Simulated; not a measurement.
## Where the muon stops in Ge3N4

Wanted: stable muon positions in Ge3N4, their energies and their couplings to electrons and nuclei. The muon is a hydrogen atom in the runs.

Calculated with an electronic-structure code; DFT, PBE, plane-wave PAW, PAW set soft_2, spin-polarised where the cell is neutral, scalar-relativistic.

### Step 1. The structure

The cell holds 15 atoms: 6 Ge, 8 N and 1 H. Cell: a = 5.875 Å, b = 5.875 Å, c = 5.875 Å, α = 90.0°, β = 120.0°, γ = 120.0°. It derives from Ge3N4. Nearest the centre at fractional (0.169, 0.581, 0.299): H15 at 0.00 Å, N13 at 1.81 Å, Ge2 at 1.82 Å, Ge1 at 1.86 Å, N14 at 2.01 Å, N8 at 2.04 Å, N11 at 2.32 Å, N9 at 2.34 Å. The cell carries charge +1.

Coordinates:

```xyz
15
Lattice="0.0000 -4.1546 4.1546 -4.1546 0.0000 -4.1546 4.1546 0.0000 -4.1546" Properties=species:S:1:pos:R:3 pbc="T T T"
Ge   -2.0773   -2.0773   -2.0773
Ge    0.0000    0.0000   -4.1546
Ge    3.1159   -3.1159   -1.0386
Ge    3.1159   -1.0386   -3.1159
Ge    1.0386   -1.0386   -1.0386
Ge    1.0386   -3.1159   -3.1159
N     1.1068   -3.0478   -1.1068
N    -3.1840   -0.9705   -3.1840
N    -1.1068   -1.1068   -5.2613
N    -0.9705   -3.1840   -3.1840
N     1.1068   -1.1068   -3.0478
N    -3.1840   -3.1840   -0.9705
N    -1.1068   -3.0478    1.1068
N    -0.9705   -0.9705   -0.9705
H    -1.1720   -0.7032   -2.9526
```

### Step 2. Start at (0.169, 0.581, 0.299), cell charge +1

The muon is put into a void, 1.81 Å from the nearest atom. The cell has one electron fewer, as for a bare positive muon.

The input, input.yaml:

```yaml
crystal:
  lattice:
    - [0.0, -4.15455, 4.15455]
    - [-4.15455, 0.0, -4.15455]
    - [4.15455, 0.0, -4.15455]
  atoms:
    - { symbol: Ge, position: [0.5, 0.75, 0.25] }
    - { symbol: Ge, position: [0.0, 0.5, 0.5] }
    - { symbol: Ge, position: [0.75, 0.125, 0.875] }
    - { symbol: Ge, position: [0.25, 0.125, 0.875] }
    - { symbol: Ge, position: [0.25, 0.125, 0.375] }
    - { symbol: Ge, position: [0.75, 0.625, 0.875] }
    - { symbol: "N", position: [0.7336, 0.3668, 0.6332] }
    - { symbol: "N", position: [0.2336, 0.8832, 0.1168] }
    - { symbol: "N", position: [0.2664, 0.8996, 0.6332] }
    - { symbol: "N", position: [0.7664, 0.8832, 0.6496] }
    - { symbol: "N", position: [0.2664, 0.3668, 0.6332] }
    - { symbol: "N", position: [0.7664, 0.8832, 0.1168] }
    - { symbol: "N", position: [0.7336, 0.3668, 0.1004] }
    - { symbol: "N", position: [0.2336, 0.3504, 0.1168] }
    - { symbol: H, position: [0.16925, 0.58102, 0.29893] }
total_charge: 1
kpoints:
  mp_grid: { grid: [3, 2, 2] }
scf:
  lower_state_search: "off"
  occupations: { method: fermi_dirac, width: 0.02 }
hamiltonian:
  xc: pbe
output:
  efg:
    contact_densities: true
    quadrupole_moments_barn: { Ge: -0.196, "N": 0.02044 }
  forces: true
# [... lines on directions and stored grids left out ...]
relax:
  f_tol: 0.03
  max_steps: 35
```

The run is started by

```sh
> dft run input.yaml --threads 2 --pin off --max-ram 5120MiB --backend cpu --events-out ev --progress --plain --runs-dir out
```

Numbers of over 12 decimals in the logs are rounded to 6 here.

What it wrote:

```text
Engine: dft, aarch64-unknown-linux-gnu
Pseudopotentials: kind: paw
Pseudopotential: Ge, paw, valence charge 14, recommended cutoff 420 eV (normal), Ge.paw
Pseudopotential: N, paw, valence charge 5, recommended cutoff 420 eV (normal), N.paw
Pseudopotential: H, paw, valence charge 1, recommended cutoff 420 eV (normal), H.paw
Functional definition: PBE
  parameter kappa = 0.804
  parameter beta = 0.066725
  exchange = pbe_x(kappa = kappa, mu = beta*pi^2/3)
  correlation = pbe_c(beta = beta)
Crystal: 15 atoms, lattice volume = 143.417 Å³
Basis set: ecut = 420 eV, 2741 PW (Γ), exchange–correlation on 80×80×80 points (8 copies of the dense FFT grid, shifted against one another)
Bands: 77, of which v1, the nominal top of the filled ones, is band 62 counted from 1 (61 counted from 0)
Symmetry: 1 space group operations
Space group: P1 (ITA 1), of the structure as read, at distance tolerance 5.2e-5 Å
k-points: 8 of 12 (time reversal used)
Non-local potential: Ge, projectors of the file, l = 0: 2, l = 1: 2, l = 2: 3, l = 3: 1
Non-local potential: N, projectors of the file, l = 0: 2, l = 1: 2, l = 2: 1
Non-local potential: H, projectors of the file, l = 0: 2, l = 1: 1
PAW form: soft (Blöchl's): semilocal exchange-correlation on the pseudo side does not see the compensation charge
PAW one-centre angular grid: Ge, 590 points (default); XC on 64 Gauss nodes
PAW one-centre angular grid: N, 110 points (default); XC on 64 Gauss nodes
PAW one-centre angular grid: H, 110 points (default); XC on 64 Gauss nodes
Initial density: superposition of atomic densities (neutral atoms scaled as one to the charged cell's electrons: chi_scale 0, normalization atom), corrected by the library's trained network
Initial wavefunctions: pseudopotential atomic-orbital guess
Functional: x = pbe(κ = 0.804, μ = 0.219515), c = pbe(β = 0.066725)
SCF iter   1: F=—  HF=-28866.293646 eV  |F-HF|=—  |Δ(HF+E_count)|=         —  Δρ=3.57e-2  dr2=1.76e0  ethr=1.77e-3  ⟨swp⟩=6.5  Hψ=2308  notcnv=0  defer=24
preconditioner: auto → Resta (q_TF=auto, 2.663 Å⁻¹)  ε∞=3.5  [insulator: Δε(μ)=0.976 eV  Ē_g=21.974 eV  σ=0.020 eV  W_gap=0.59  n_scr=58 (ndim 8)  ℏωp=34.5 eV  f_vac=0.000  D(μ)=6.25/eV (n_scr^D=58)  ε∞_Penn≈3.5]
SCF iter   2: F=—  HF=-28865.751056 eV  |F-HF|=—  |Δ(HF+E_count)|=   5.43e-1  Δρ=1.58e-2  dr2=3.98e-1  ethr=1.42e-3  ⟨swp⟩=3.0  Hψ=1264  notcnv=0  defer=60
SCF iter   3: F=—  HF=-28865.600465 eV  |F-HF|=—  |Δ(HF+E_count)|=   1.51e-1  Δρ=4.79e-3  dr2=3.02e-2  ethr=3.21e-4  ⟨swp⟩=3.6  Hψ=1108  notcnv=0  defer=60
SCF iter   4: F=—  HF=-28865.586863 eV  |F-HF|=—  |Δ(HF+E_count)|=   1.36e-2  Δρ=1.07e-3  dr2=1.27e-3  ethr=2.43e-5  ⟨swp⟩=2.0  Hψ=1149  notcnv=0  defer=60
[...]
NSCF: frozen V_eff on 8 k-points
[...]
SCF converged after 6 iterations
Free energy (F): -28868.456443 eV
Harris-Foulkes:  -28868.456443 eV  (|F-HF|=2.26e-10)
Internal energy: -28868.456443 eV  (E = F + TS)
E sigma→0 (E₀):  -28868.456443 eV
Fermi energy:    12.477038 eV
[...]
--- Forces (eV/Å), atoms counted from 1 ---
  atom   1  Ge    -0.00192314     0.00128282     0.00365286
  atom   2  Ge     0.00063508    -0.00088385    -0.00210021
  atom   3  Ge    -0.00012628    -0.00033927    -0.00012200
  atom   4  Ge     0.00007285    -0.00684008    -0.00270652
  atom   5  Ge    -0.00053859    -0.00232745     0.00158017
  atom   6  Ge     0.00463662     0.00013461     0.00093742
  atom   7  N     -0.00029700     0.00015834     0.00186607
  atom   8  N     -0.00010901     0.00062432     0.00005943
[...]
atom  12  N     -0.00148249     0.00141669     0.00011230
  atom  13  N     -0.00072770     0.00234788     0.00294518
  atom  14  N      0.00117901     0.00092254     0.00100880
  atom  15  H     -0.00148126     0.00005563    -0.00610208
  max |Σ_I F_I| component: 3.03e-5 eV/Å
--- PAW observables at the nuclei: V_zz in 10²¹ V/m², potentials from the cell's mean, atoms counted from 1 ---
[...]
atom  14  N  V_zz =    +3.658197   η = 0.1235   by run symmetry: allowed   C_q = +1.8080 MHz
            electrostatic potential = -519.601004 V   contact ρ = 1414.892932 e/Å³
  atom  15  H  V_zz =    +3.116080   η = 0.2384   by run symmetry: allowed
            electrostatic potential = -45.835595 V   contact ρ = 3.168487 e/Å³
--- Band table (eV; the first three rows and the last of 8) ---
  k-point 0: bands = [... 58 lower, 11.3581, 11.4821, 11.5456, 11.6931, 13.2599, 13.7873, 14.0267, 14.0719, ... 11 higher]
  k-point 1: bands = [... 58 lower, 10.8869, 10.9645, 11.2645, 11.5534, 14.6706, 15.3631, 15.8967, 16.2938, ... 11 higher]
  k-point 2: bands = [... 58 lower, 10.7702, 10.9479, 11.4030, 11.5762, 15.2650, 15.4167, 16.0908, 16.2107, ... 11 higher]
  k-point 7: bands = [... 58 lower, 10.2919, 10.4273, 11.1945, 11.3633, 16.1460, 16.4950, 16.7295, 17.1229, ... 11 higher]
--- Relaxed structure (16 steps of the walk, 15 accepted, 0 SCFs on fresh bases) ---
  F+E_penalty+E_count = -28868.45644341 eV   max|allowed force component| = 6.842e-3 eV/Å
  atoms:
    - { symbol: Ge, position: [0.510423, 0.760438, 0.242682] }
    - { symbol: Ge, position: [0.033683, 0.531667, 0.550845] }
    - { symbol: Ge, position: [0.741406, 0.094075, 0.822217] }
    - { symbol: Ge, position: [0.279078, 0.140321, 0.892631] }
    - { symbol: Ge, position: [0.256216, 0.147559, 0.379858] }
    - { symbol: Ge, position: [0.773034, 0.640162, 0.893257] }
    - { symbol: N, position: [0.744999, 0.376250, 0.654671] }
    - { symbol: N, position: [0.251505, 0.901081, 0.127566] }
    - { symbol: N, position: [0.293371, 0.924571, 0.650553] }
    - { symbol: N, position: [0.784147, 0.878329, 0.637446] }
    - { symbol: N, position: [0.290470, 0.386844, 0.655186] }
    - { symbol: N, position: [0.780833, 0.906633, 0.113351] }
    - { symbol: N, position: [0.774052, 0.416954, 0.156425] }
    - { symbol: N, position: [0.237268, 0.359880, 0.115615] }
    - { symbol: H, position: [-0.081237, 0.366258, 0.156623] }
```

Wall time 72 s (2 threads of Arm Neoverse V1, shared host); peak memory 0.49 GiB.

The steps of the relaxation:

| step | energy less that of the first step (eV) | largest force component (eV/Å) |
| --- | --- | --- |
| 1 | 0.0000 | 1.2469 |
| 2 | -0.5417 | 2.2171 |
| 3 | -1.2279 | 3.6985 |
| 4 | -2.0241 | 3.9047 |
| 5 | -2.5823 | 2.6834 |
| 6 | -2.4132 | 1.7589 |
| 7 | -2.7351 | 0.6429 |
| 8 | -2.7626 | 0.0991 |
| 9 | -2.7665 | 0.0759 |
| 10 | -2.7769 | 0.5332 |
| 11 | -2.7894 | 0.5413 |
| 12 | -2.8316 | 0.6474 |
| 13 | -2.8500 | 0.6104 |
| 14 | -2.8673 | 0.1868 |
| 15 | -2.8689 | 0.0496 |
| 16 | -2.8690 | 0.0068 |

Relaxation step 6 was tried and not accepted.

The atoms that moved most (Å):

| atom | dx | dy | dz | length |
| --- | --- | --- | --- | --- |
| H15 | 0.301 | 1.041 | 0.443 | 1.170 |
| Ge3 | -0.091 | 0.036 | 0.312 | 0.327 |
| N13 | 0.024 | -0.168 | -0.273 | 0.322 |
| Ge2 | 0.080 | -0.140 | -0.203 | 0.259 |
| N10 | -0.030 | -0.074 | 0.144 | 0.165 |
| N9 | -0.032 | -0.112 | -0.064 | 0.133 |
| N12 | -0.112 | -0.060 | -0.023 | 0.129 |
| N11 | 0.008 | -0.100 | -0.075 | 0.125 |

Final coordinates:

```cif
data_structure
_symmetry_space_group_name_H-M 'P 1'
_symmetry_Int_Tables_number 1
_cell_length_a 5.8754
_cell_length_b 5.8754
_cell_length_c 5.8754
_cell_angle_alpha 90.000
_cell_angle_beta 120.000
_cell_angle_gamma 120.000
_cell_volume 143.42
loop_
_atom_site_label
_atom_site_type_symbol
_atom_site_fract_x
_atom_site_fract_y
_atom_site_fract_z
_atom_site_occupancy
Ge1 Ge 0.51042 0.76044 0.24268 1
Ge2 Ge 0.03368 0.53167 0.55085 1
Ge3 Ge 0.74141 0.09407 0.82222 1
Ge4 Ge 0.27908 0.14032 0.89263 1
Ge5 Ge 0.25622 0.14756 0.37986 1
Ge6 Ge 0.77303 0.64016 0.89326 1
N7 N 0.74500 0.37625 0.65467 1
N8 N 0.25151 0.90108 0.12757 1
N9 N 0.29337 0.92457 0.65055 1
N10 N 0.78415 0.87833 0.63745 1
N11 N 0.29047 0.38684 0.65519 1
N12 N 0.78083 0.90663 0.11335 1
N13 N 0.77405 0.41695 0.15643 1
N14 N 0.23727 0.35988 0.11562 1
H15 H 0.91876 0.36626 0.15662 1
```

Nearest to the muon at the end: N 1.03 Å, Ge 1.95 Å, N 2.02 Å, Ge 2.13 Å, N 2.37 Å, Ge 2.40 Å. The second moment of the nuclear dipoles gives a zero-field width Δ of 0.188 μs⁻¹.

### Step 3. Start at (0.169, 0.581, 0.299), neutral cell

The muon is put into a void, 1.81 Å from the nearest atom. The cell keeps the electron, as for muonium.

Edit input.yaml of step 2 so:

```diff
@@ -20,4 +20,5 @@
     - { symbol: "N", position: [0.2336, 0.3504, 0.1168] }
-    - { symbol: H, position: [0.16925, 0.58102, 0.29893] }
-total_charge: 1
+    - { symbol: H, position: [0.16925, 0.58102, 0.29893], spin: 0.8 }
+magnetization:
+  spin_polarized: true
 kpoints:
```

What it wrote:

```text
[...]
Crystal: 15 atoms, lattice volume = 143.417 Å³
Basis set: ecut = 420 eV, 2741 PW (Γ), exchange–correlation on 80×80×80 points (8 copies of the dense FFT grid, shifted against one another)
Bands: 78, of which v1, the nominal top of the filled ones, is band 63 counted from 1 (62 counted from 0)
Symmetry: 1 space group operations
[...]
k-points: 8 of 12 (time reversal used)
[...]
Starting moments: Σ|m| = 0.8 μB on 1 of 15 sites
[...]
SCF iter   1: F=—  HF=-28857.880044 eV  |F-HF|=—  |Δ(HF+E_count)|=         —  Δρ=5.90e-2 (↑5.90e-2 ↓5.59e-2)  dr2=1.73e1  dr2_m=2.75e-2  M=0.833 μB ∫|m|=0.836 μB  β_m=0.30  ethr=3.10e-3  ⟨swp⟩=6.4  Hψ=4720  notcnv=0  defer=15
[...]
spin=Collinear: Resta preconditioning applied to the charge; magnetization (m = ρ↑ − ρ↓) channel mixes plain (no charge-response kernel on spin).
[...]
--- Relaxed structure (6 steps of the walk, 6 accepted, 0 SCFs on fresh bases) ---
  F+E_penalty+E_count = -28853.38761152 eV   max|allowed force component| = 2.824e-2 eV/Å
  atoms:
    - { symbol: Ge, position: [0.493764, 0.746568, 0.247879] }
    - { symbol: Ge, position: [-0.00300035, 0.498114, 0.493674] }
    - { symbol: Ge, position: [0.744853, 0.122116, 0.870244] }
    - { symbol: Ge, position: [0.244557, 0.122062, 0.869807] }
    - { symbol: Ge, position: [0.244958, 0.122189, 0.370057] }
    - { symbol: Ge, position: [0.744849, 0.622121, 0.870193] }
    - { symbol: N, position: [0.727895, 0.363570, 0.627911] }
    - { symbol: N, position: [0.228889, 0.883288, 0.109488] }
    - { symbol: N, position: [0.261332, 0.899387, 0.631038] }
    - { symbol: N, position: [0.769190, 0.884325, 0.648577] }
    - { symbol: N, position: [0.261367, 0.361298, 0.631112] }
    - { symbol: N, position: [0.761910, 0.880668, 0.112527] }
    - { symbol: N, position: [0.720810, 0.360009, 0.092247] }
    - { symbol: N, position: [0.228891, 0.345058, 0.109589] }
    - { symbol: H, position: [0.238984, 0.620246, 0.364587] }
[key lines of the parts left out:]
SCF converged after 8 iterations
Magnetization: 0.4942 μB (62.7471 up, 62.2529 down)
Free energy (F): -28853.387612 eV
Fermi energy:    12.331353 eV
```

The job ended after 90 s (2 threads; peak memory 0.55 GiB).

Relaxation path:

| step | energy less that of the first step (eV) | largest force component (eV/Å) |
| --- | --- | --- |
| 1 | 0.0000 | 0.6242 |
| 2 | -0.0679 | 0.2606 |
| 3 | -0.0864 | 0.0811 |
| 4 | -0.0895 | 0.2555 |
| 5 | -0.0955 | 0.0582 |
| 6 | -0.0960 | 0.0282 |

The atoms that moved most (Å):

| atom | dx | dy | dz | length |
| --- | --- | --- | --- | --- |
| H15 | 0.110 | -0.290 | -0.146 | 0.343 |
| N13 | -0.006 | 0.053 | 0.009 | 0.054 |
| N14 | -0.008 | 0.020 | 0.033 | 0.039 |
| N8 | -0.031 | 0.020 | 0.010 | 0.038 |
| Ge2 | -0.018 | 0.012 | 0.022 | 0.031 |
| N7 | -0.009 | 0.024 | 0.012 | 0.028 |
| N11 | 0.014 | 0.021 | 0.011 | 0.027 |
| Ge4 | -0.009 | 0.023 | 0.011 | 0.027 |

The relaxed structure:

```xyz
15
Lattice="0.0000 -4.1546 4.1546 -4.1546 0.0000 -4.1546 4.1546 0.0000 -4.1546" Properties=species:S:1:pos:R:3 pbc="T T T"
Ge   -2.0718   -2.0514   -2.0801
Ge   -0.0184    0.0125   -4.1329
Ge    3.1081   -3.0945   -1.0283
Ge    3.1065   -1.0160   -3.1047
Ge    1.0298   -1.0177   -1.0274
Ge    1.0306   -3.0945   -3.1054
N     1.0982   -3.0241   -1.0951
N    -3.2148   -0.9509   -3.1736
N    -1.1149   -1.0857   -5.2725
N    -0.9794   -3.1956   -3.1729
N     1.1210   -1.0859   -3.0372
N    -3.1913   -3.1654   -0.9609
N    -1.1124   -2.9946    1.1157
N    -0.9783   -0.9509   -0.9379
H    -1.0622   -0.9929   -3.0987
```

Nearest to the muon at the end: Ge 1.78 Å, Ge 1.78 Å, N 2.15 Å, N 2.15 Å, N 2.16 Å, N 2.18 Å. The cell's moment is 0.49 μB: the electron is only partly bound, so no coupling is read.

### Step 4. Start at (0.843, 0.363, 0.538), cell charge +1

The muon is put 1.01 Å from its nearest atom, a rough guess at a bonding site. The cell has one electron fewer, as for a bare positive muon.

Edit input.yaml of step 3 so:

```diff
@@ -20,5 +20,4 @@
     - { symbol: "N", position: [0.2336, 0.3504, 0.1168] }
-    - { symbol: H, position: [0.16925, 0.58102, 0.29893], spin: 0.8 }
-magnetization:
-  spin_polarized: true
+    - { symbol: H, position: [0.84307, 0.36307, 0.53833] }
+total_charge: 1
 kpoints:
@@ -35,3 +34,2 @@
   forces: true
-# [... lines on directions and stored grids left out ...]
 relax:
```

What it wrote:

```text
[...]
Crystal: 15 atoms, lattice volume = 143.417 Å³
Basis set: ecut = 420 eV, 2741 PW (Γ), exchange–correlation on 80×80×80 points (8 copies of the dense FFT grid, shifted against one another)
Bands: 77, of which v1, the nominal top of the filled ones, is band 62 counted from 1 (61 counted from 0)
Symmetry: 1 space group operations
[...]
k-points: 8 of 12 (time reversal used)
[...]
SCF iter   1: F=—  HF=-28859.718400 eV  |F-HF|=—  |Δ(HF+E_count)|=         —  Δρ=3.57e-2  dr2=1.65e0  ethr=1.77e-3  ⟨swp⟩=6.2  Hψ=2320  notcnv=0  defer=17
[...]
SCF iter   6: F=-28859.054526 eV  HF=-28859.054532 eV  |F-HF|=6.00e-6  |Δ(HF+E_count)|=   1.25e-5  Δρ=6.22e-5  dr2=4.83e-6  ethr=1.81e-8  ⟨swp⟩=4.0  Hψ=2136  notcnv=0
SCF 1 converged in 6 iterations: F = -28859.054526 eV  dr2 = 4.83e-6
[...]
electrostatic potential = -45.831545 V   contact ρ = 3.170331 e/Å³
--- Relaxed structure (16 steps of the walk, 15 accepted, 0 SCFs on fresh bases) ---
  F+E_penalty+E_count = -28868.45457636 eV   max|allowed force component| = 1.210e-2 eV/Å
  atoms:
    - { symbol: Ge, position: [0.490558, 0.747826, 0.247531] }
    - { symbol: Ge, position: [0.027758, 0.532833, 0.476617] }
    - { symbol: Ge, position: [0.736952, 0.096886, 0.913804] }
    - { symbol: Ge, position: [0.241233, 0.139346, 0.860898] }
    - { symbol: Ge, position: [0.261113, 0.135787, 0.367925] }
    - { symbol: Ge, position: [0.760797, 0.629339, 0.867747] }
    - { symbol: N, position: [0.746925, 0.396918, 0.590390] }
    - { symbol: N, position: [0.234178, 0.891009, 0.106197] }
    - { symbol: N, position: [0.287107, 0.925114, 0.631612] }
    - { symbol: N, position: [0.764910, 0.893970, 0.648214] }
    - { symbol: N, position: [0.277940, 0.381453, 0.622614] }
    - { symbol: N, position: [0.768305, 0.870178, 0.130448] }
    - { symbol: N, position: [0.734097, 0.372804, 0.083299] }
    - { symbol: N, position: [0.214779, 0.348104, 0.101536] }
    - { symbol: H, position: [0.796419, 0.251502, 0.639497] }
[key lines of the parts left out:]
SCF converged after 6 iterations
Free energy (F): -28868.454576 eV
Fermi energy:    12.477721 eV
```

Run time: 60 s. Hardware: 2 threads; peak memory 0.45 GiB.

Relaxation path:

| step | energy less that of the first step (eV) | largest force component (eV/Å) |
| --- | --- | --- |
| 1 | 0.0000 | 26.2488 |
| 2 | -5.4250 | 10.0438 |
| 3 | -7.3645 | 3.8922 |
| 4 | -8.2175 | 1.4536 |
| 5 | -8.5358 | 1.9313 |
| 6 | -8.9117 | 2.9343 |
| 7 | -9.0520 | 2.8843 |
| 8 | -9.3029 | 0.5596 |
| 9 | -9.2413 | 1.1415 |
| 10 | -9.3355 | 0.1117 |
| 11 | -9.3490 | 0.2288 |
| 12 | -9.3589 | 0.2605 |
| 13 | -9.3765 | 0.7810 |
| 14 | -9.3985 | 0.1801 |
| 15 | -9.4001 | 0.0121 |
| 16 | -9.4001 | 0.0121 |

Relaxation step 9 was tried and not accepted.

The atoms that moved most (Å):

| atom | dx | dy | dz | length |
| --- | --- | --- | --- | --- |
| H15 | 0.884 | 0.194 | -0.151 | 0.917 |
| N7 | -0.303 | -0.055 | 0.108 | 0.326 |
| Ge3 | 0.278 | 0.054 | -0.099 | 0.300 |
| Ge2 | -0.234 | -0.115 | 0.076 | 0.271 |
| N9 | -0.113 | -0.086 | -0.013 | 0.142 |
| Ge4 | -0.118 | 0.036 | -0.037 | 0.129 |
| N11 | -0.105 | -0.048 | 0.031 | 0.119 |
| N12 | 0.111 | -0.008 | 0.005 | 0.111 |

The relaxed structure:

```xyz
15
Lattice="0.0000 -4.1546 4.1546 -4.1546 0.0000 -4.1546 4.1546 0.0000 -4.1546" Properties=species:S:1:pos:R:3 pbc="T T T"
Ge   -2.0785   -2.0380   -2.0972
Ge   -0.2336   -0.1153   -4.0785
Ge    3.3939   -3.0617   -1.1373
Ge    2.9977   -1.0022   -3.1534
Ge    0.9644   -1.0848   -1.0079
Ge    0.9905   -3.1608   -3.0590
N     0.8038   -3.1031   -0.9987
N    -3.2605   -0.9729   -3.1700
N    -1.2194   -1.1928   -5.2747
N    -1.0210   -3.1779   -3.2292
N     1.0019   -1.1547   -3.0167
N    -3.0732   -3.1920   -0.9652
N    -1.2028   -3.0498    1.1549
N    -1.0244   -0.8923   -0.9757
H     1.6119   -3.3088   -0.3929
```

Nearest to the muon at the end: N 1.03 Å, Ge 1.95 Å, N 2.02 Å, Ge 2.13 Å, N 2.38 Å, Ge 2.40 Å. The second moment of the nuclear dipoles gives a zero-field width Δ of 0.188 μs⁻¹.

(Continued in part 2 of 2.)

[Logs are printed without paths, hosts, clocks, repeated set-up lines and the standing remarks that a program may print on its own settings, such as how far it seeks lower states.]

[Hosts, paths, dates, database ids (printed as entryN), source tags and the programs' standing remarks are cut or masked in the printed files.]
